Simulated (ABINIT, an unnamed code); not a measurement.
Two runs on Ca2H6Ru (Fm-3m).

```cif
data_structure
_symmetry_space_group_name_H-M 'P 1'
_symmetry_Int_Tables_number 1
_cell_length_a 5.0865
_cell_length_b 5.0865
_cell_length_c 5.0865
_cell_angle_alpha 60.000
_cell_angle_beta 60.000
_cell_angle_gamma 60.000
_cell_volume 93.05
loop_
_atom_site_label
_atom_site_type_symbol
_atom_site_fract_x
_atom_site_fract_y
_atom_site_fract_z
_atom_site_occupancy
Ca1 Ca 0.75000 0.75000 0.75000 1
Ca2 Ca 0.25000 0.25000 0.25000 1
H3 H 0.76290 0.76290 0.23710 1
H4 H 0.23710 0.76290 0.23710 1
H5 H 0.76290 0.23710 0.23710 1
H6 H 0.23710 0.23710 0.76290 1
H7 H 0.76290 0.23710 0.76290 1
H8 H 0.23710 0.76290 0.76290 1
Ru9 Ru 0.00000 0.00000 0.00000 1
```

The cell and positions are those that the Materials Project relaxed with its own functionals (PBE, PBE+U or r2SCAN), kept fixed.

The first (ABINIT, G0W0 on LDA, norm-conserving files, 2×2×2 mesh, 82 bands, screening to 114.3 eV, Godby-Needs plasmon pole) moved the gap on the mesh from 2.30 eV to 3.53 eV.

Q: What gap does the second give (ABINIT, G0W0 on LDA, norm-conserving files, 2×2×2 mesh, 82 bands, screening to 114.3 eV, contour deformation)?

3.50 eV, that is −0.04 eV from the first. These two treatments agree here; that need not hold for other pole counts or grids.

In the G0W0 run levels were corrected at 2 k points alone, so a gap called «on the mesh» is the least over those, and an edge elsewhere would be missed.

The 2×2×2 mesh is coarse for this cell, which bears on the long-range parts of exchange and screening.

Wall times in the study that this comes from, which may hold more runs than are used here (ABINIT, LDA, Ca2H6Ru, 9 atoms, cutoff 40 Ha), all on 4 MPI ranks of Intel Xeon Platinum 8488C (Sapphire Rapids), shared host:

| run | k-mesh | bands | screening cutoff | frequencies | wall time |
| --- | --- | --- | --- | --- | --- |
| SCF | 6×6×6 | – | – | – | 41 s |
| states at fixed density | 2×2×2 | 188 | – | – | 72 s |
| screening | 2×2×2 | 82 | 4.2 Ha | plasmon pole | 11 s |
| G0W0 self-energy | 2×2×2 | 82 | 4.2 Ha | plasmon pole | 6.3 s |
| screening | 2×2×2 | 82 | 4.2 Ha | – | 13 s |
| G0W0 self-energy | 2×2×2 | 82 | 4.2 Ha | contour deformation | 5.5 s |

Each time is that of one step. Some steps read the files of earlier runs, which need not all be listed here.

[Paths, hosts, dates, memory and timing lines, banners, echoed tables and standing remarks are left out of the program output.]

[Logs are printed without paths, hosts, clocks, repeated set-up lines and the standing remarks that a program may print on its own settings, such as how far it seeks lower states.]

[Runs of the session that timed out or met a known fault of the program may be left out.]

[Hosts, paths, dates, database ids (printed as entryN), source tags and the programs' standing remarks are cut or masked in the printed files.]

[G0W0 gaps are taken among the corrected bands and points alone; a level outside them can change the order at an edge.]

[Where the unnamed code stands beside ABINIT at settings called matched, ABINIT's density can come from a denser mesh and the files from another edition; pairs whose starting gaps differed by over 0.03 eV were left out, so agreement reads better than it is.]
